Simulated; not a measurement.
**ZrO2 (P2_1/c): F_i (void), q = 0**

One charge state (0) of a interstitial in ZrO2 (P2_1/c), run in a cell of 96 host atoms with 1 F put in.

Method: plane-wave PAW DFT, r2SCAN; relaxation and single points of a defect supercell.

### 1. Starting point

The cell holds 97 atoms: 32 Zr, 64 O and 1 F. Cell: a = 10.304 Å, b = 10.454 Å, c = 10.658 Å, α = 90.0°, β = 99.4°, γ = 90.0°. It derives from ZrO2 (space group P2_1/c). Nearest the centre at fractional (0.042, 0.491, 0.255): F97 at 0.00 Å, Zr28 at 2.04 Å, O59 at 2.04 Å, O30 at 2.04 Å, O29 at 2.04 Å, O60 at 2.07 Å, O8 at 2.25 Å, Zr49 at 2.57 Å.

Screening for the image-charge correction: ε∞ = principal values (4.99, 5.46, 5.48), ε0 = principal values (17.55, 22.75, 24.92), computed on the host (DFPT, PBEsol, on the r2SCAN cell), and a cell off the functional's own equilibrium shifts the ionic part.

The cell's shortest repeat is 10.3 Å.

Spin is on, and the cell's moment is fixed at 1 μB.

### 2. Geometry, r2SCAN

Each atom starts 0.05 Å or so off its site in a random direction. Forces are taken at one point at (¼, ¼, ¼). The electron count is odd, so at least one spin is unpaired; this run locks the moment at 1 μB.

q0_M1.relax/input.yaml

```yaml
crystal:
  lattice:
    - [10.30448712, 0.0, 0.00352834]
    - [0.0, 10.45403705, 0.0]
    - [-1.74354127, 0.0, 10.51483505]
  atoms:
    - { symbol: Zr, position: [0.36192815, 0.47894413, 0.39512011] }
    - { symbol: Zr, position: [0.36192815, 0.27105587, 0.14512011] }
    - { symbol: Zr, position: [0.13807185, 0.22894413, 0.35487989] }
[... 1 atom line left out ...]
    - { symbol: O, position: [0.0346024, 0.08315554, 0.42201239] }
    - { symbol: O, position: [0.0346024, 0.16684446, 0.17201239] }
[... 1 atom line left out ...]
    - { symbol: O, position: [0.22480158, 0.37868602, 0.23895345] }
    - { symbol: O, position: [0.27519842, 0.12131398, 0.26104655] }
    - { symbol: O, position: [0.22480158, 0.37131398, 0.48895345] }
    - { symbol: O, position: [0.4653976, 0.33315554, 0.32798761] }
    - { symbol: O, position: [0.4653976, 0.41684446, 0.07798761] }
[... 6 atom lines left out ...]
    - { symbol: O, position: [0.27519842, 0.12868602, 0.51104655] }
[... 2 atom lines left out ...]
    - { symbol: O, position: [0.22480158, 0.37131398, 0.98895345] }
[... 3 atom lines left out ...]
    - { symbol: Zr, position: [0.36192815, 0.77105587, 0.14512011] }
    - { symbol: Zr, position: [0.13807185, 0.72894413, 0.35487989] }
    - { symbol: Zr, position: [0.13807185, 0.52105587, 0.10487989] }
    - { symbol: O, position: [0.0346024, 0.58315554, 0.42201239] }
    - { symbol: O, position: [0.0346024, 0.66684446, 0.17201239] }
    - { symbol: O, position: [0.27519842, 0.62868602, 0.01104655] }
    - { symbol: O, position: [0.22480158, 0.87868602, 0.23895345] }
    - { symbol: O, position: [0.27519842, 0.62131398, 0.26104655] }
    - { symbol: O, position: [0.22480158, 0.87131398, 0.48895345] }
[... 5 atom lines left out ...]
    - { symbol: Zr, position: [0.13807185, 0.52105587, 0.60487989] }
    - { symbol: O, position: [0.0346024, 0.58315554, 0.92201239] }
    - { symbol: O, position: [0.0346024, 0.66684446, 0.67201239] }
    - { symbol: O, position: [0.27519842, 0.62868602, 0.51104655] }
[... 5 atom lines left out ...]
    - { symbol: Zr, position: [0.86192815, 0.47894413, 0.39512011] }
    - { symbol: Zr, position: [0.86192815, 0.27105587, 0.14512011] }
[... 5 atom lines left out ...]
    - { symbol: O, position: [0.72480158, 0.37868602, 0.23895345] }
    - { symbol: O, position: [0.77519842, 0.12131398, 0.26104655] }
    - { symbol: O, position: [0.72480158, 0.37131398, 0.48895345] }
    - { symbol: O, position: [0.9653976, 0.33315554, 0.32798761] }
    - { symbol: O, position: [0.9653976, 0.41684446, 0.07798761] }
    - { symbol: Zr, position: [0.86192815, 0.47894413, 0.89512011] }
[... 8 atom lines left out ...]
    - { symbol: O, position: [0.72480158, 0.37131398, 0.98895345] }
    - { symbol: O, position: [0.9653976, 0.33315554, 0.82798761] }
    - { symbol: O, position: [0.9653976, 0.41684446, 0.57798761] }
[... 1 atom line left out ...]
    - { symbol: Zr, position: [0.86192815, 0.77105587, 0.14512011] }
    - { symbol: Zr, position: [0.63807185, 0.72894413, 0.35487989] }
    - { symbol: Zr, position: [0.63807185, 0.52105587, 0.10487989] }
[... 2 atom lines left out ...]
    - { symbol: O, position: [0.77519842, 0.62868602, 0.01104655] }
[... 1 atom line left out ...]
    - { symbol: O, position: [0.77519842, 0.62131398, 0.26104655] }
[... 1 atom line left out ...]
    - { symbol: O, position: [0.9653976, 0.83315554, 0.32798761] }
    - { symbol: O, position: [0.9653976, 0.91684446, 0.07798761] }
[... 6 atom lines left out ...]
    - { symbol: O, position: [0.77519842, 0.62868602, 0.51104655] }
[... 5 atom lines left out ...]
    - { symbol: F, position: [0.042245, 0.490765, 0.254874] }
  host:
    repeats: [2, 2, 2]
    atoms:
      - { symbol: Zr, position: [0.7238563, 0.95788826, 0.79024022] }
      - { symbol: Zr, position: [0.7238563, 0.54211174, 0.29024022] }
      # ... 10 more atoms of the perfect host
basis:
  ecutwfc: 500
  xc_grid: 2
hamiltonian:
  xc: r2scan
  pseudopotentials: { kind: paw, paw: { folder: soft_1 } }
kpoints:
  mp_grid: { grid: [1, 1, 1], shift: [0.25, 0.25, 0.25] }
magnetization:
  spin_polarized: true
  initial_magnetization: 1
  spin_locking: { lock_magnetization: hard }
scf:
  occupations: { method: fixed }
  max_iter: 60
output:
  forces: true
  charged_corrections:
    epsilon: [[5.41, 0.0, 0.17], [0.0, 5.46, 0.0], [0.17, 0.0, 5.06]]
    static_epsilon: [[24.57, 0.0, 1.56], [0.0, 22.75, 0.0], [1.56, 0.0, 17.9]]
    defect_position: [0.042245, 0.490765, 0.254874]
relax:
  f_tol: 0.02
  max_steps: 80
  random_displacement: { amplitude: 0.05, seed: 1610 }
checkpoint:
  write: "../q0_M1.relax.run"
  compress: false
  write_wavefunctions: true
  write_every: 100000
```

On the command line:

```bash
$ dft run input.yaml --threads 4 --pin off --max-ram 15073MiB --backend cpu --events-out ev --progress --plain --runs-dir out
```

Numbers of over 12 decimals in the logs are rounded to 6 here.

Output:

```text
[... repeated set-up lines and file paths are left out, and long positions are rounded to six places ...]
Warning: This run holds its total moment fixed (magnetization.spin_locking.lock_magnetization: hard) and mixes its density by anderson or broyden (scf.mixing.algorithm, typed or taken by auto). [...]
Engine: dft, x86_64-unknown-linux-gnu
Pseudopotentials: kind: paw
Pseudopotential: Zr, paw, valence charge 12, recommended cutoff 500 eV (meta_gga), soft_1/Zr.paw
Pseudopotential: O, paw, valence charge 6, recommended cutoff 500 eV (meta_gga), soft_1/O.paw
Pseudopotential: F, paw, valence charge 7, recommended cutoff 500 eV (meta_gga), soft_1/F.paw
Functional definition: r2SCAN
  parameter k0 = 0.174
  parameter k1 = 0.065
  parameter a1 = 4.9479
  exchange = r2scan_x(k0 = k0, k1 = k1, a1 = a1)
  correlation = r2scan_c
Crystal: 97 atoms, lattice volume = 1132.759 Å³
Basis set: ecut = 500 eV, 28759 PW (Γ), exchange–correlation on 160×160×160 points (8 copies of the dense FFT grid, shifted against one another)
Bands: 485, of which v1, the nominal top of the filled ones, is band 388 counted from 1 (387 counted from 0)
Symmetry: 1 space group operations
k-points: 1
Non-local potential: Zr, projectors of the file, l = 0: 3, l = 1: 2, l = 2: 2, l = 3: 1
Non-local potential: O, projectors of the file, l = 0: 2, l = 1: 2, l = 2: 1
Non-local potential: F, projectors of the file, l = 0: 2, l = 1: 2, l = 2: 1
PAW form: soft (Blöchl's): semilocal exchange-correlation on the pseudo side does not see the compensation charge
PAW frozen core: Zr, regenerated for the run's functional (the file was generated under x = pbe(κ = 0.804, μ = 0.219515), c = pbe(β = 0.066725))
PAW frozen core: O, regenerated for the run's functional (the file was generated under x = pbe(κ = 0.804, μ = 0.219515), c = pbe(β = 0.066725))
PAW frozen core: F, regenerated for the run's functional (the file was generated under x = pbe(κ = 0.804, μ = 0.219515), c = pbe(β = 0.066725))
PAW one-centre angular grid: Zr, 590 points (default); XC on 160 Gauss nodes
PAW one-centre angular grid: O, 302 points (default); XC on 160 Gauss nodes
PAW one-centre angular grid: F, 302 points (default); XC on 160 Gauss nodes
Initial density: superposition of atomic densities (chi_scale 0.1, normalization cell, long waves kept (reshape's long-wave potential 0.53 eV rms))
Starting moments: Σ|m| = 1 μB on 97 of 97 sites
Initial wavefunctions: pseudopotential atomic-orbital guess
Functional: x = r2scan, c = r2scan; τ floored in thin density (d = 2e-4 eV/Å³)
SCF iter   1: F=—  HF=-171647.633998 eV  |F-HF|=—  |Δ(HF+E_count)|=         —  Δρ=7.00e-2 (↑6.99e-2 ↓7.00e-2)  dr2=4.09e2  dr2_τ=3.79e0  dr2_m=1.86e-2  M=1.000 μB ∫|m|=1.017 μB  β_m=1.20  ethr=3.10e-3  ⟨swp⟩=5.0  Hψ=2708  notcnv=0  defer=184
preconditioner: auto → Resta (q_TF=auto, 2.561 Å⁻¹)  ε∞=5.1  [insulator: Δε(μ)=0.112 eV  Ē_g=12.355 eV  n_scr=316 (ndim 8)  ℏωp=25.1 eV  f_vac=0.000  ε∞_Penn≈5.1]
spin=Collinear: Resta preconditioning applied to the charge; magnetization (m = ρ↑ − ρ↓) channel mixes plain (no charge-response kernel on spin).
SCF iter   2: F=—  HF=-171627.181173 eV  |F-HF|=—  |Δ(HF+E_count)|=    2.05e1  Δρ=3.46e-2 (↑3.46e-2 ↓3.38e-2)  dr2=3.82e1  dr2_τ=1.56e0  dr2_m=1.26e-1  M=1.000 μB ∫|m|=1.098 μB  β_m=1.20  ethr=3.10e-3  ⟨swp⟩=4.0  Hψ=3585  notcnv=0  defer=185  κ⁻¹=1.0e0(r=1)
SCF iter   3: F=—  HF=-171625.681082 eV  |F-HF|=—  |Δ(HF+E_count)|=    1.50e0  Δρ=2.27e-2 (↑2.27e-2 ↓2.22e-2)  dr2=1.76e1  dr2_τ=2.35e-1  dr2_m=2.41e-1  M=1.000 μB ∫|m|=1.199 μB  β_m=1.20  ethr=3.10e-3  ⟨swp⟩=2.5  Hψ=1753  notcnv=0  defer=187  κ⁻¹=8.4e-3(r=2)
SCF iter   4: F=—  HF=-171626.168077 eV  |F-HF|=—  |Δ(HF+E_count)|=   4.87e-1  Δρ=1.36e-2 (↑1.19e-2 ↓1.36e-2)  dr2=4.94e0  dr2_τ=1.21e-1  dr2_m=2.73e-1  M=1.000 μB ∫|m|=1.290 μB  β_m=1.20  ethr=2.27e-3  ⟨swp⟩=4.0  Hψ=1569  notcnv=0  defer=187  κ⁻¹=6.5e-3(r=3)
SCF iter   5: F=—  HF=-171627.136866 eV  |F-HF|=—  |Δ(HF+E_count)|=   9.69e-1  Δρ=1.24e-2 (↑9.18e-3 ↓1.24e-2)  dr2=3.84e0  dr2_τ=6.65e-2  dr2_m=1.34e-1  M=1.000 μB ∫|m|=1.262 μB  β_m=1.20  ethr=6.38e-4  ⟨swp⟩=2.5  Hψ=1560  notcnv=0  defer=191  κ⁻¹=9.8e-4(r=4)
SCF iter   6: F=—  HF=-171626.889383 eV  |F-HF|=—  |Δ(HF+E_count)|=   2.47e-1  Δρ=5.40e-3 (↑5.40e-3 ↓3.71e-3)  dr2=6.84e-1  dr2_τ=1.35e-2  dr2_m=4.28e-2  M=1.000 μB ∫|m|=1.206 μB  β_m=1.20  ethr=4.95e-4  ⟨swp⟩=2.5  Hψ=1311  notcnv=0  defer=191  κ⁻¹=5.8e-4(r=5)
SCF iter   7: F=—  HF=-171627.014945 eV  |F-HF|=—  |Δ(HF+E_count)|=   1.26e-1  Δρ=3.16e-3 (↑2.06e-3 ↓3.16e-3)  dr2=1.94e-1  dr2_τ=4.99e-3  dr2_m=2.37e-2  M=1.000 μB ∫|m|=1.173 μB  β_m=1.20  ethr=8.83e-5  ⟨swp⟩=3.5  Hψ=1659  notcnv=0  defer=191  κ⁻¹=1.9e-4(r=6)
SCF iter   8: F=—  HF=-171627.028363 eV  |F-HF|=—  |Δ(HF+E_count)|=   1.34e-2  Δρ=1.21e-3 (↑1.16e-3 ↓1.21e-3)  dr2=4.82e-2  dr2_τ=1.02e-3  dr2_m=6.86e-4  M=1.000 μB ∫|m|=1.170 μB  β_m=1.20  ethr=2.51e-5  ⟨swp⟩=2.5  Hψ=1503  notcnv=0  defer=191  κ⁻¹=4.7e-5(r=7)
SCF iter   9: F=—  HF=-171627.037464 eV  |F-HF|=—  |Δ(HF+E_count)|=   9.10e-3  Δρ=8.06e-4 (↑8.04e-4 ↓8.06e-4)  dr2=1.87e-2  dr2_τ=3.90e-4  dr2_m=3.54e-4  M=1.000 μB ∫|m|=1.171 μB  β_m=1.20  ethr=6.22e-6  ⟨swp⟩=2.0  Hψ=1310  notcnv=0  defer=191  κ⁻¹=8.8e-6(r=8)
SCF iter  10: F=—  HF=-171627.044680 eV  |F-HF|=—  |Δ(HF+E_count)|=   7.22e-3  Δρ=4.51e-4 (↑3.72e-4 ↓4.51e-4)  dr2=4.93e-3  dr2_τ=1.01e-4  dr2_m=2.18e-4  M=1.000 μB ∫|m|=1.174 μB  β_m=1.20  ethr=2.41e-6  ⟨swp⟩=2.0  Hψ=1310  notcnv=0  defer=191  κ⁻¹=8.6e-5(r=8)
SCF iter  11: F=—  HF=-171627.044138 eV  |F-HF|=—  |Δ(HF+E_count)|=   5.42e-4  Δρ=1.60e-4 (↑1.60e-4 ↓1.54e-4)  dr2=6.80e-4  dr2_τ=1.89e-5  dr2_m=3.51e-5  M=1.000 μB ∫|m|=1.171 μB  β_m=1.20  ethr=6.37e-7  ⟨swp⟩=2.0  Hψ=1490  notcnv=0  defer=191  κ⁻¹=3.4e-5(r=8)
SCF iter  12: F=—  HF=-171627.044355 eV  |F-HF|=—  |Δ(HF+E_count)|=   2.17e-4  Δρ=1.01e-4 (↑8.99e-5 ↓1.01e-4)  dr2=2.56e-4  dr2_τ=7.14e-6  dr2_m=6.45e-6  M=1.000 μB ∫|m|=1.170 μB  β_m=1.20  ethr=8.77e-8  ⟨swp⟩=2.0  Hψ=1403  notcnv=0  defer=191  κ⁻¹=4.5e-5(r=8)
SCF iter  13: F=—  HF=-171627.044452 eV  |F-HF|=—  |Δ(HF+E_count)|=   9.72e-5  Δρ=5.24e-5 (↑5.24e-5 ↓5.18e-5)  dr2=6.80e-5  dr2_τ=2.20e-6  dr2_m=2.11e-6  M=1.000 μB ∫|m|=1.170 μB  β_m=1.20  ethr=3.30e-8  ⟨swp⟩=2.0  Hψ=1306  notcnv=0  defer=191  κ⁻¹=1.1e-5(r=8)
SCF iter  14: F=—  HF=-171627.044493 eV  |F-HF|=—  |Δ(HF+E_count)|=   4.10e-5  Δρ=2.43e-5 (↑2.38e-5 ↓2.43e-5)  dr2=1.55e-5  dr2_τ=4.01e-7  dr2_m=2.09e-7  M=1.000 μB ∫|m|=1.170 μB  β_m=1.20  ethr=8.77e-9  ⟨swp⟩=2.0  Hψ=1402  notcnv=0  defer=191  κ⁻¹=2.5e-5(r=8)
[...]
relax step  13: F+E_penalty+E_count = -171631.10138259 eV  Δ(F+E_penalty+E_count) = -1.243e-3 eV  max|allowed force component| = 3.176e-2 eV/Å  Δτ_max = 0.0191 Å  (7 SCF iters, dr2 threshold 4.14e-6 eV, accepted)
relax step  14: F+E_penalty+E_count = -171631.10186635 eV  Δ(F+E_penalty+E_count) = -4.838e-4 eV  max|allowed force component| = 1.358e-2 eV/Å  Δτ_max = 0.0123 Å  (8 SCF iters, accepted)
SCF iter   1: F=—  HF=-171631.100576 eV  |F-HF|=—  |Δ(HF+E_count)|=         —  Δρ=3.90e-4 (↑2.13e-4 ↓3.90e-4)  dr2=2.03e-3  dr2_τ=4.81e-3  dr2_m=2.19e-4  M=1.000 μB ∫|m|=1.180 μB  β_m=1.20  ethr=2.31e-6  ⟨swp⟩=4.5  Hψ=2036  notcnv=0  defer=191
SCF iter   2: F=—  HF=-171631.104122 eV  |F-HF|=—  |Δ(HF+E_count)|=   3.55e-3  Δρ=1.70e-4 (↑1.70e-4 ↓1.58e-4)  dr2=8.23e-4  dr2_τ=1.29e-5  dr2_m=2.09e-6  M=1.000 μB ∫|m|=1.180 μB  β_m=1.20  ethr=2.62e-7  ⟨swp⟩=2.0  Hψ=1751  notcnv=0  defer=191  κ⁻¹=1.0e0(r=1)
SCF iter   3: F=—  HF=-171631.103970 eV  |F-HF|=—  |Δ(HF+E_count)|=   1.52e-4  Δρ=9.64e-5 (↑9.04e-5 ↓9.64e-5)  dr2=2.80e-4  dr2_τ=4.41e-6  dr2_m=5.15e-7  M=1.000 μB ∫|m|=1.180 μB  β_m=1.20  ethr=1.06e-7  ⟨swp⟩=2.0  Hψ=1304  notcnv=0  defer=185  κ⁻¹=2.9e-2(r=2)
SCF iter   4: F=—  HF=-171631.103918 eV  |F-HF|=—  |Δ(HF+E_count)|=   5.17e-5  Δρ=2.54e-5 (↑2.54e-5 ↓2.54e-5)  dr2=1.85e-5  dr2_τ=4.20e-7  dr2_m=1.99e-7  M=1.000 μB ∫|m|=1.180 μB  β_m=1.20  ethr=3.61e-8  ⟨swp⟩=2.0  Hψ=1496  notcnv=0  defer=185  κ⁻¹=1.6e-3(r=3)
SCF iter   5: F=—  HF=-171631.102086 eV  |F-HF|=—  |Δ(HF+E_count)|=   1.83e-3  Δρ=1.66e-5 (↑1.66e-5 ↓1.60e-5)  dr2=6.95e-6  dr2_τ=1.37e-7  dr2_m=4.67e-8  M=1.000 μB ∫|m|=1.180 μB  β_m=1.20  ethr=2.39e-9  ⟨swp⟩=2.0  Hψ=1304  notcnv=0  defer=185  κ⁻¹=5.7e-4(r=4)
SCF iter   6: F=—  HF=-171631.102086 eV  |F-HF|=—  |Δ(HF+E_count)|=   8.87e-7  Δρ=7.33e-6 (↑7.21e-6 ↓7.33e-6)  dr2=1.44e-6  dr2_τ=2.85e-8  dr2_m=8.76e-9  M=1.000 μB ∫|m|=1.180 μB  β_m=1.20  ethr=8.97e-10  ⟨swp⟩=2.0  Hψ=1496  notcnv=0  defer=185  κ⁻¹=1.0e-4(r=5)
SCF iter   7: F=—  HF=-171631.102087 eV  |F-HF|=—  |Δ(HF+E_count)|=   1.10e-7  Δρ=2.65e-6 (↑2.43e-6 ↓2.65e-6)  dr2=1.82e-7  dr2_τ=5.00e-9  dr2_m=4.31e-9  M=1.000 μB ∫|m|=1.180 μB  β_m=1.20  ethr=1.85e-10  ⟨swp⟩=2.0  Hψ=1496  notcnv=0  defer=185  κ⁻¹=2.1e-5(r=6)
SCF iter   8: F=-171631.102087 eV  HF=-171631.102087 eV  |F-HF|=2.92e-8  |Δ(HF+E_count)|=   3.87e-8  Δρ=1.78e-6 (↑1.77e-6 ↓1.78e-6)  dr2=7.06e-8  dr2_τ=2.33e-9  dr2_m=1.97e-10  M=1.000 μB ∫|m|=1.180 μB  ethr=1.29e-11  ⟨swp⟩=3.0  Hψ=2528  notcnv=0
SCF 15 converged in 8 iterations: F = -171631.102087 eV  dr2 = 7.06e-8
relax step  15: F+E_penalty+E_count = -171631.10208658 eV  Δ(F+E_penalty+E_count) = -2.202e-4 eV  max|allowed force component| = 8.802e-3 eV/Å  Δτ_max = 0.0158 Å  (8 SCF iters, accepted)
NSCF: frozen V_eff on 1 k-points
the band table was solved once a step of the walk had ended and its energy, with any forces and stress, was formed, with the checks that follow a solve (4041 applications of the Hamiltonian). They found nothing against the state; [...]
iter 1 solved again at ethr=9.11e-12 eV; its pass at ethr=3.10e-3 eV (dr2=7.06e-8 eV) is discarded
SCF iter   1: F=—  HF=-171631.102087 eV  |F-HF|=—  |Δ(HF+E_count)|=         —  Δρ=1.78e-6 (↑1.77e-6 ↓1.78e-6)  dr2=7.05e-8  dr2_τ=2.33e-9  dr2_m=1.96e-10  M=1.000 μB ∫|m|=1.180 μB  β_m=1.20  ethr=9.11e-12  ⟨swp⟩=1.0  Hψ=2690  notcnv=0
SCF iter   2: F=-171631.102087 eV  HF=-171631.102087 eV  |F-HF|=2.06e-8  |Δ(HF+E_count)|=   1.78e-8  Δρ=1.32e-6 (↑1.32e-6 ↓1.32e-6)  dr2=3.86e-8  dr2_τ=1.23e-9  dr2_m=1.69e-11  M=1.000 μB ∫|m|=1.180 μB  ethr=9.10e-12  ⟨swp⟩=2.5  Hψ=1754  notcnv=0
SCF 16 converged in 2 iterations: F = -171631.102087 eV  dr2 = 3.86e-8
NSCF: frozen V_eff on 1 k-points
the band table was solved once a step of the walk had ended and its energy, with any forces and stress, was formed, with the checks that follow a solve (2714 applications of the Hamiltonian). They found nothing against the state; [...]
SCF converged after 2 iterations
Stability not checked: this state was not tested for a lower state beside it, because the mixer in use, unlike msr1, does not test its closes by its own steps (another_mixer; see scf.mixing.algorithm and scf.lower_state_search)
Magnetization: 1.0000 μB (388.0000 up, 387.0000 down)
Absolute magnetization: 1.1809 μB (∫|ρ↑−ρ↓|, with the PAW one-centre terms)
Spin contamination: 0.0075 ħ² per cell (⟨S²⟩ above its minimum at these occupations)
Per-site moments (μB) at R_I (Å): [(-3.167951413246482e-5, 0.849765), (-5.42791946799322e-5, 0.844064), (-0.00950496, 0.854064), [... 94 left out ...]
Free energy (F): -171631.102087 eV
Harris-Foulkes:  -171631.102087 eV  (|F-HF|=2.06e-8)
Internal energy: -171631.102087 eV  (E = F + TS)
E sigma→0 (E₀):  -171631.102087 eV
Fermi energy:    10.055256 (↑ 10.033848, ↓ 10.055256) eV
--- Per-component energies (eV) ---
  E_band       = -3597.771694
  E_kinetic    = 21241.263236
  E_local      = -40069.412636  (includes V_loc(G=0)·N_el)
  E_nonlocal   = 5684.978761
  E_hartree    = 13974.601986
  E_xc         = -9464.001919
  E_vxc        = -13226.832564  (∫ρ·V_xc dr)
  E_paw        = -106126.805835  (= ΣΔE_a)
  E_vpaw       = -5985.733505  (= ΣTr[D̂ρ^β])
  E_aug_tail   = 0.017336  (compensation charges beyond the density's cutoff)
  E_vtau       = 808.743433  (kinetic-family band-sum trace: ∫τ·v_τ [+ j·A + Jᵃ·Aᵃ] dr)
  E_ewald      = -56864.395653
  E_core_change = -7.347362  (= ΣΔE_core)
  E_smearing   = -0.000000  (= −TS)
  E_closure    = 0.000000  (closes the sum)
  Σ components = -171631.102087   (vs F -171631.102087, Δ=0.00e0)
--- Forces (eV/Å), atoms counted from 1 ---
  atom   1  Zr     0.00255679    -0.00687638    -0.00150454
  atom   2  Zr     0.00417357     0.00597483     0.00120793
  [... 5 atoms left out ...]
  atom   8  O     -0.00367088    -0.00597790     0.00357434
  [... 18 atoms left out ...]
  atom  27  Zr    -0.00279326    -0.00264930    -0.00250961
  atom  28  Zr    -0.00091359    -0.00204937     0.00000606
  atom  29  O     -0.00282194     0.00035822    -0.00049893
  atom  30  O     -0.00043795     0.00508153    -0.00054112
  [... 2 atoms left out ...]
  atom  33  O     -0.00026401     0.00520223     0.00070328
  [... 15 atoms left out ...]
  atom  49  Zr     0.00306489     0.00342509     0.00836177
  [... 9 atoms left out ...]
  atom  59  O      0.00468263    -0.00251680    -0.00002791
  atom  60  O      0.00152501    -0.00287514    -0.00440303
  [... 36 atoms left out ...]
  atom  97  F     -0.00263128     0.00184579    -0.00276093
  max |Σ_I F_I| component: 3.55e-3 eV/Å
--- Band table (eV) ---
  k-point 0 ↑: bands = ["-39.0795", "-39.0687", "-39.0036", "-39.0003", [... 477 left out ...] "17.5496", "17.5917", "17.6188", "17.6884"]
  k-point 0 ↓: bands = ["-39.0836", "-39.0731", "-39.0176", "-39.0015", [... 477 left out ...] "17.5529", "17.5968", "17.6251", "17.6964"]
--- Relaxed structure (15 steps of the walk, 15 accepted, 0 SCFs on fresh bases) ---
  F+E_penalty+E_count = -171631.10208658 eV   max|allowed force component| = 8.802e-3 eV/Å
  atoms:
    - { symbol: Zr, position: [0.362787, 0.479661, 0.393976] }
    - { symbol: Zr, position: [0.364186, 0.272277, 0.143420] }
    [... 5 atoms left out ...]
    - { symbol: O, position: [0.229018, 0.375384, 0.238149] }
    [... 18 atoms left out ...]
    - { symbol: Zr, position: [0.138677, 0.731809, 0.355779] }
    - { symbol: Zr, position: [0.130031, 0.517159, 0.106326] }
    - { symbol: O, position: [0.030057, 0.604182, 0.437989] }
    - { symbol: O, position: [0.036075, 0.672079, 0.169704] }
    [... 2 atoms left out ...]
    - { symbol: O, position: [0.272663, 0.620459, 0.263538] }
    [... 15 atoms left out ...]
    - { symbol: Zr, position: [0.864747, 0.485954, 0.398074] }
    [... 9 atoms left out ...]
    - { symbol: O, position: [0.949219, 0.287916, 0.358264] }
    - { symbol: O, position: [0.972920, 0.393823, 0.050615] }
    [... 36 atoms left out ...]
    - { symbol: F, position: [-0.009959, 0.453827, 0.262101] }
```

Wall time 23 min (4 threads of Intel Xeon Platinum 8259CL at 2.50GHz (Skylake/Cascade Lake), shared host); peak memory 7.8 GiB; 88 min of CPU time.

(Continued in part 2 of 3.)

[Logs are printed without paths, hosts, clocks, repeated set-up lines and the standing remarks that a program may print on its own settings, such as how far it seeks lower states.]

[Hosts, paths, dates, database ids (printed as entryN), source tags and the programs' standing remarks are cut or masked in the printed files.]

[A defect's name tells the site on which it was built; relaxed atoms can leave that site.]

[For some hosts the program warned that the k-mesh of the response run may be too coarse for force constants and the static dielectric constant; such warnings are not shown here.]
